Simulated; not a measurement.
## ThSb (Fm-3m): phonon inputs changed

Aim: a phonon run on ThSb (Fm-3m) at the usual settings, then tests of other inputs against it.

Calculated with an electronic-structure code; DFT PBEsol, scalar-relativistic, plane waves, PAW.

## (1) The structure

The structure is cubic, space group Fm-3m (No. 225). The conventional cell has a = 6.318 Å, b = 6.318 Å, c = 6.318 Å, α = 90.00°, β = 90.00°, γ = 90.00°. Nearest to Th lie 6 Sb at 3.16 Å. Sb has 6 Th at 3.16 Å nearest. Farther neighbours are not listed.

## (2) Modes at Γ

The zone centre comes first: it holds the modes that light can see, as far as symmetry allows. No field response is asked, since the mesh shows no gap.

Input file input.yaml:

```yaml
crystal:
  lattice:
    - [0.0, 3.159, 3.159]
    - [3.159, 0.0, 3.159]
    - [3.159, 3.159, 0.0]
  atoms:
    - { symbol: Th, position: [0.0, 0.0, 0.0] }
    - { symbol: Sb, position: [0.5, 0.5, 0.5] }
kpoints:
  mp_grid: { grid: [12, 12, 12] }
hamiltonian:
  xc: pbesol
scf:
  occupations: { method: methfessel_paxton, width: 0.2 }
output:
  eigenvalues: true
phonons:
  method: dfpt
```

On the command line:

```console
$ dft run input.yaml --threads 8 --pin off --max-ram 16384MiB --backend cpu --events-out ev --progress --plain --runs-dir out
```

Numbers of over 12 decimals in the logs are rounded to 6 here.

The program printed:

```text
Engine: dft, aarch64-unknown-linux-gnu
Pseudopotentials: kind: paw
Pseudopotential: Th, paw, valence charge 12, recommended cutoff 420 eV (normal), Th.paw
Pseudopotential: Sb, paw, valence charge 15, recommended cutoff 420 eV (normal), Sb.paw
Functional definition: PBEsol
  exchange = pbesol_x
  correlation = pbesol_c
Crystal: 2 atoms, lattice volume = 63.049 Å³
Basis set: ecut = 420 eV, 1243 PW (Γ), exchange–correlation on 60×60×60 points (8 copies of the dense FFT grid, shifted against one another)
Bands: 18, of which v1, the nominal top of the filled ones, is band 14 counted from 1 (13 counted from 0)
Symmetry: 48 space group operations
k-points: 163 of 1728 (irreducible under 8 space group operations, time reversal used)
Non-local potential: Th, projectors of the file, l = 0: 3, l = 1: 2, l = 2: 2, l = 3: 3
Non-local potential: Sb, projectors of the file, l = 0: 2, l = 1: 2, l = 2: 2, l = 3: 2
PAW form: soft (Blöchl's): semilocal exchange-correlation on the pseudo side does not see the compensation charge
PAW frozen core: Th, regenerated for the run's functional, and the local potential with it (the file was generated under x = pbe(κ = 0.804, μ = 0.219515), c = pbe(β = 0.066725))
PAW frozen core: Sb, regenerated for the run's functional, and the local potential with it (the file was generated under x = pbe(κ = 0.804, μ = 0.219515), c = pbe(β = 0.066725))
PAW one-centre angular grid: Th, 590 points (default); XC on 64 Gauss nodes
PAW one-centre angular grid: Sb, 590 points (default); XC on 64 Gauss nodes
Initial density: superposition of atomic densities (neutral atoms: chi_scale 0, normalization atom), corrected by the library's trained network
Initial wavefunctions: pseudopotential atomic-orbital guess
Functional: x = pbesol(κ = 0.804, μ = 0.123457), c = pbesol(β = 0.046)
SCF iter   1: F=—  HF=-19466.013507 eV  |F-HF|=—  |Δ(HF+E_count)|=         —  Δρ=1.95e-3  dr2=1.34e-3  ethr=1.77e-3  ⟨swp⟩=5.1  Hψ=27797  notcnv=0
automatic band count: the SCF goes on with 22 bands, as 18 were too few: they end inside the smearing window of the response
preconditioner: auto → Kerker (q_TF=auto, 2.369 Å⁻¹)  [metal: Δε(μ)=0.038 eV  Ē_g=5.672 eV  σ=0.200 eV  W_gap=0.16  n_scr=14 (ndim 8)  ℏωp=14.0 eV  f_vac=0.000  D(μ)=1.29/eV (n_scr^D=8)]
SCF iter   2: F=—  HF=-19466.011748 eV  |F-HF|=—  |Δ(HF+E_count)|=   1.76e-3  S|Δr|=    0.00e0  Δρ=1.16e-3  dr2=4.95e-4  ethr=4.97e-6  ⟨swp⟩=2.2  Hψ=7031  notcnv=0
SCF iter   3: F=—  HF=-19466.011621 eV  |F-HF|=—  |Δ(HF+E_count)|=   1.27e-4  S|Δr|=    0.00e0  Δρ=3.19e-4  dr2=3.78e-5  ethr=1.83e-6  ⟨swp⟩=2.0  Hψ=5323  notcnv=0
SCF iter   4: F=—  HF=-19466.011601 eV  |F-HF|=—  |Δ(HF+E_count)|=   2.04e-5  S|Δr|=    0.00e0  Δρ=7.66e-5  dr2=5.24e-6  ethr=1.40e-7  ⟨swp⟩=2.0  Hψ=5299  notcnv=0
SCF iter   5: F=—  HF=-19466.011599 eV  |F-HF|=—  |Δ(HF+E_count)|=   1.15e-6  S|Δr|=    0.00e0  Δρ=3.07e-5  dr2=9.15e-7  ethr=1.94e-8  ⟨swp⟩=3.0  Hψ=5506  notcnv=0
SCF iter   6: F=—  HF=-19466.011600 eV  |F-HF|=—  |Δ(HF+E_count)|=   2.67e-7  S|Δr|=    0.00e0  Δρ=1.12e-5  dr2=6.76e-8  ethr=3.39e-9  ⟨swp⟩=2.1  Hψ=3978  notcnv=0
SCF iter   7: F=—  HF=-19466.011600 eV  |F-HF|=—  |Δ(HF+E_count)|=   1.80e-8  S|Δr|=    0.00e0  Δρ=2.67e-6  dr2=2.25e-9  ethr=2.50e-10  ⟨swp⟩=2.1  Hψ=5247  notcnv=0
SCF iter   8: F=—  HF=-19466.011600 eV  |F-HF|=—  |Δ(HF+E_count)|=  9.46e-10  S|Δr|=    0.00e0  Δρ=3.41e-7  dr2=3.88e-11  ethr=8.34e-12  ⟨swp⟩=2.0  Hψ=5214  notcnv=0
SCF iter   9: F=-19466.011600 eV  HF=-19466.011600 eV  |F-HF|=0.00e0  |Δ(HF+E_count)|=  1.82e-11  S|Δr|=    0.00e0  Δρ=8.55e-8  dr2=2.29e-12  ethr=1.00e-12  ⟨swp⟩=10.0  Hψ=17548  notcnv=0
SCF 1 converged in 9 iterations: F = -19466.011600 eV  dr2 = 2.29e-12
  greatest PAW one-centre occupation: 0.996 electrons in one spin orbital (limit 2), on the Sb atom at site 1 (counted from 0), in its partial waves of l = 2
DFPT response loops at Γ: preconditioner auto → Kerker (q_TF=auto, 2.369 Å⁻¹) (partly filled bands, converged f_vac=0.000); β = 1.00, the filter's whole step (`scf.mixing.beta` (0.50) is not read by the response loops under this deck's `scf.mixing.preconditioner`; to damp them name `kerker` or `kerker_dos`, under which they read `scf.mixing.beta`, and type it under 1.00, their step now; both keys bind the ground state too); Broyden in place of MSR1
SCF converged after 9 iterations
Stability not checked: this state was not tested for a lower state beside it, because cold or Methfessel-Paxton smearing, or corrected tetrahedra, fill the levels in a way that the test cannot read (fill_not_monotonic; see scf.lower_state_search)
Free energy (F): -19466.011600 eV
Harris-Foulkes:  -19466.011600 eV  (|F-HF|=0.00e0)
Internal energy: -19466.014116 eV  (E = F + TS)
E sigma→0 (E₀):  -19466.012229 eV
Entropy (-TS):   0.002517 eV (1.258 meV/atom)
Fermi energy:    12.842376 eV
--- Per-component energies (eV) ---
  E_band       = -163.315777
  E_kinetic    = 433.476112
  E_local      = -2000.442154  (includes V_loc(G=0)·N_el)
  E_nonlocal   = 525.804362
  E_hartree    = 849.074604
  E_xc         = -523.759808
  E_vxc        = -274.922329  (∫ρ·V_xc dr)
  E_paw        = -16375.631704  (= ΣΔE_a)
  E_vpaw       = -545.381029  (= ΣTr[D̂ρ^β])
  E_aug_tail   = -0.000002  (compensation charges beyond the density's cutoff)
  E_ewald      = -2375.004711
  E_core_change = 0.469186  (= ΣΔE_core)
  E_smearing   = 0.002517  (= −TS)
  E_closure    = -0.000000  (closes the sum)
  Σ components = -19466.011600   (vs F -19466.011600, Δ=0.00e0)
--- Band table (eV; the first three rows and the last of 163) ---
  k-point 0: bands = [... 10 lower, 11.6830, 11.6830, 11.6830, 12.8362, 12.8362, 12.8362, 13.7679, 13.7729, ... 4 higher]
  k-point 1: bands = [... 10 lower, 11.2703, 11.4478, 11.4478, 12.8316, 12.9280, 12.9280, 13.9318, 13.9318, ... 4 higher]
  k-point 2: bands = [... 10 lower, 10.4285, 10.9754, 10.9754, 12.8166, 13.1487, 13.1487, 14.2001, 14.2001, ... 4 higher]
  k-point 162: bands = [... 10 lower, 9.5557, 10.4104, 10.4104, 13.3604, 13.3604, 14.3214, 14.3214, 14.4631, ... 4 higher]
--- Phonons (Γ-DFPT): 2 representative perturbations + reference, on 163 of 1728 k-points (Σ response iterations 6) ---
  k mesh reduced under 8 symmetry operations, with k and −k counted as one. Each operation leaves every solved perturbation unchanged. A smaller set is not used because it would not reduce the number of displacements times k-points to solve
  ASR residual: 1.104e-5 → 0.000e0 eV/Å²; symmetrization residual: 6.427e-7 eV/Å²
  ASR residual per site (eV/Å²): 1.02e-5 1.10e-5
  Γ frequencies (cm⁻¹): 0.00 0.00 0.00 159.08 159.08 159.08
  non-analytic LO–TO correction: not included (Born effective charges unavailable; polar crystals: no LO–TO splitting at Γ)
```

It took 12 s on 8 threads of Arm Neoverse V1, shared host; peak memory 1 GiB; 74 s of CPU time.

The column dr2 measures how far the density is from self-consistency, as an energy; F and HF (Harris–Foulkes) agree once it is small.

Numbers from this step:

| Item | Value |
| --- | --- |
| volume per atom | 31.52 Å³ |
| gap on the k-mesh | 0 eV |
| sum-rule residual before enforcement | 1.10e-5 eV/Å² |
| point group | m-3m |
| highest optical mode at the zone centre (no LO-TO term) | 159.1 cm⁻¹ |
| lowest optical zone-centre mode | 159.1 cm⁻¹ |

Patterns of degenerate modes are one choice out of their space. The modes at Γ (shares of kinetic energy by element, %):

| mode | frequency (cm⁻¹) | symmetry | Th % | Sb % |
| --- | --- | --- | --- | --- |
| 1 | 0.0 | acoustic | 66 | 34 |
| 2 | 0.0 | acoustic | 66 | 34 |
| 3 | 0.0 | acoustic | 66 | 34 |
| 4 | 159.1 | T1u | 34 | 66 |
| 5 | 159.1 | T1u | 34 | 66 |
| 6 | 159.1 | T1u | 34 | 66 |

Displacements in mode 4 (159.1 cm⁻¹), the largest set to 1:
```
Th1  0.00 -0.52  0.00
Sb2  0.00  1.00  0.00
```

Before it was imposed, the acoustic sum rule was missed by 1.1e-5 eV/Å². Small misses are needed for a sound result but don't prove that mesh and cutoff are converged. The lowest optical mode is real, 159 cm⁻¹.

## (3) Response at finite wavevector

Stability and thermal properties need the whole zone. Linear response on a 4×4×4 q mesh gives force constants as far as a supercell of that size would.

input.yaml: that of step 2 with these lines changed.

```diff
@@ -18 +18,8 @@
   method: dfpt
+  qmesh: [4, 4, 4]
+  temperatures: { t_max: 400, t_step: 50 }
+  qpath:
+    path:
+      - [[0.0, 0.0, 0.0], [0.5, 0.0, 0.5], [0.625, 0.25, 0.625]]
+      - [[0.375, 0.375, 0.75], [0.0, 0.0, 0.0], [0.5, 0.5, 0.5], [0.5, 0.25, 0.75], [0.5, 0.0, 0.5]]
+    npoints: 10
```

The program printed:

```text
[...]
Crystal: 2 atoms, lattice volume = 63.049 Å³
Basis set: ecut = 420 eV, 1243 PW (Γ), exchange–correlation on 60×60×60 points (8 copies of the dense FFT grid, shifted against one another)
Bands: 18, of which v1, the nominal top of the filled ones, is band 14 counted from 1 (13 counted from 0)
Symmetry: 48 space group operations
k-points: 72 of 1728
[...]
SCF iter   1: F=—  HF=-19466.013547 eV  |F-HF|=—  |Δ(HF+E_count)|=         —  Δρ=1.94e-3  dr2=1.34e-3  ethr=1.77e-3  ⟨swp⟩=5.1  Hψ=12232  notcnv=0
[...]
SCF iter   9: F=-19466.011600 eV  HF=-19466.011600 eV  |F-HF|=0.00e0  |Δ(HF+E_count)|=  2.18e-11  S|Δr|=    0.00e0  Δρ=7.93e-8  dr2=1.96e-12  ethr=1.00e-12  ⟨swp⟩=9.9  Hψ=7596  notcnv=0
SCF 1 converged in 9 iterations: F = -19466.011600 eV  dr2 = 1.96e-12
[...]
phonons: the bands overlap, so this run is a metal and interpolates without the dipole-dipole term. If the crystal is really an insulator or semiconductor, its LO-TO splitting is missing
NSCF: frozen V_eff on 72 k-points
[...]
DFPT response loops at q = (0, 0, 0) (fractional): preconditioner auto → Kerker (q_TF=auto, 2.369 Å⁻¹) (partly filled bands, converged f_vac=0.000); β = 1.00, the filter's whole step (`scf.mixing.beta` (0.50) is not read by the response loops under this deck's `scf.mixing.preconditioner`; to damp them name `kerker` or `kerker_dos`, under which they read `scf.mixing.beta`, and type it under 1.00, their step now; both keys bind the ground state too); Broyden in place of MSR1
[...]
SCF converged after 9 iterations
[...]
Free energy (F): -19466.011600 eV
[...]
Internal energy: -19466.014116 eV  (E = F + TS)
E sigma→0 (E₀):  -19466.012229 eV
Entropy (-TS):   0.002517 eV (1.258 meV/atom)
Fermi energy:    12.842376 eV
[...]
--- Band table (eV; the first three rows and the last of 72) ---
  k-point 0: bands = [... 10 lower, 11.6830, 11.6830, 11.6830, 12.8362, 12.8362, 12.8362, 13.7679, 13.7729, ... 4 higher]
  k-point 1: bands = [... 10 lower, 11.2703, 11.4478, 11.4478, 12.8316, 12.9280, 12.9280, 13.9318, 13.9318, ... 4 higher]
  k-point 2: bands = [... 10 lower, 10.4285, 10.9754, 10.9754, 12.8166, 13.1487, 13.1487, 14.2001, 14.2001, ... 4 higher]
  k-point 71: bands = [... 10 lower, 9.5557, 10.4104, 10.4104, 13.3604, 13.3604, 14.3214, 14.3214, 14.4631, ... 4 higher]
--- Phonons (Γ-DFPT): 2 representative perturbations + reference (Σ response iterations 6) ---
  ASR residual: 2.404e-5 → 0.000e0 eV/Å²; symmetrization residual: 4.590e-6 eV/Å²
  ASR residual per site (eV/Å²): 2.16e-5 2.40e-5
  Γ frequencies (cm⁻¹): 0.00 0.00 0.00 159.08 159.08 159.08
--- Phonons (arbitrary-q DFPT): 8 irreducible q on the 4×4×4 mesh ---
  q = [0.0000, 0.0000, 0.0000] (star 1, of the zone-centre solve; hermiticity 1.24e-6, symmetrization 2.13e-12): -0.00 -0.00 -0.00 159.08 159.08 159.08
  q = [0.0000, 0.0000, 0.2500] (star 8, 2 solved perturbations on 936 of 1728 k-point pairs; hermiticity 7.33e-6, symmetrization 8.92e-13): 56.93 56.93 67.07 147.62 148.37 148.37
[...]
q = [0.0000, 0.2500, 0.2500] (star 6, 4 solved perturbations in 1608 linear systems a pass and spin channel, the states on 510 of 1728 k-point pairs; hermiticity 1.15e-5, symmetrization 7.41e-13): 29.01 29.01 85.26 134.94 154.89 154.89
[...]
sum rule: each row above includes the acoustic sum rule's correction from the zone centre's row sums; it moved no ω² by more than (0.23 cm⁻¹)²
  mesh force constants: q→R imaginary residual 6.13e-18; ASR residual 2.404e-5 → 0.000e0 eV/Å²; symmetrization residual 6.217e-15 eV/Å²
  interpolated dispersion: 62 rows × 6 modes
  density of states and harmonic sums: on the 20×20×20 q-mesh, interpolated from the force constants of a 4×4×4 supercell (no non-analytic term)
  largest difference from the sums on the solved wave vectors: F 4.03e-3 eV, S 1.41e-5 and C_V 4.01e-6 eV/K
  zero-point energy: 0.038561 eV/cell   skipped modes (ω ≤ 0): 3   left out of the sums: 6.25e-5 of the cell's modes: C_V's classical limit lies that fraction below 3 k_B per atom; for a crystal, a wire or a layer, F and S can be off by more, and a phonons.interpolated_qmesh denser along its periods is the remedy for the sampling
```

Wall time 4.9 min (8 threads); peak memory 5.6 GiB.

This step gave:

```
sum-rule residual before enforcement                       : 2.40e-5 eV/Å²
lowest frequency on the path                               : 0 cm⁻¹
highest frequency on the path or at a solved wavevector    : 159.1 cm⁻¹
mean frequency                                             : 103.7 cm⁻¹
Debye temperature (second moment)                          : 209 K
logarithmic mean frequency                                 : 92.9 cm⁻¹
lowest mode on the q mesh (acoustic modes at Γ apart)      : 29.01 cm⁻¹
zero-point energy per atom                                 : 19.28 meV
heat capacity at 300 K                                     : 24.35 J/(mol atoms K)
vibrational entropy at 300 K                               : 45.40 J/(mol atoms K)
edges of the widest gap between branches, on path and mesh : 89.5, 130.9 cm⁻¹
```

Frequencies (cm⁻¹) solved at each irreducible wavevector; negative means imaginary. Frequencies by wavevector, by row:

| q in reciprocal lattice units | star | mode 1 | mode 2 | mode 3 | mode 4 | mode 5 | mode 6 |
| --- | --- | --- | --- | --- | --- | --- | --- |
| 0 0 0 | 1 | 0 | 0 | 0 | 159.1 | 159.1 | 159.1 |
| 0 0 0.25 | 8 | 56.9 | 56.9 | 67.1 | 147.6 | 148.4 | 148.4 |
| 0 0 -0.5 | 4 | 85.4 | 85.4 | 89.5 | 130.9 | 130.9 | 138.6 |
| 0 0.25 0.25 | 6 | 29 | 29 | 85.3 | 134.9 | 154.9 | 154.9 |
| 0 0.25 -0.5 | 24 | 61.8 | 65.8 | 68.8 | 144.4 | 144.4 | 145.6 |
| 0 0.25 -0.25 | 12 | 36.2 | 84.2 | 88.3 | 133.1 | 136.5 | 151.4 |
| 0 -0.5 -0.5 | 3 | 41.7 | 44.5 | 44.5 | 150.7 | 151.9 | 151.9 |
| 0.25 -0.5 -0.25 | 6 | 43.9 | 43.9 | 85.5 | 134.2 | 150.5 | 150.5 |

Symmetry leaves 8 wavevectors to solve. The lowest mode among them, the acoustic zeros apart, lies at q = (0, 0.25, 0.25) and is real, 29.0 cm⁻¹.

(Part 1 of 2 ends here.)

[Logs are printed without paths, hosts, clocks, repeated set-up lines and the standing remarks that a program may print on its own settings, such as how far it seeks lower states.]

[Hosts, paths, dates, database ids (printed as entryN), source tags and the programs' standing remarks are cut or masked in the printed files.]
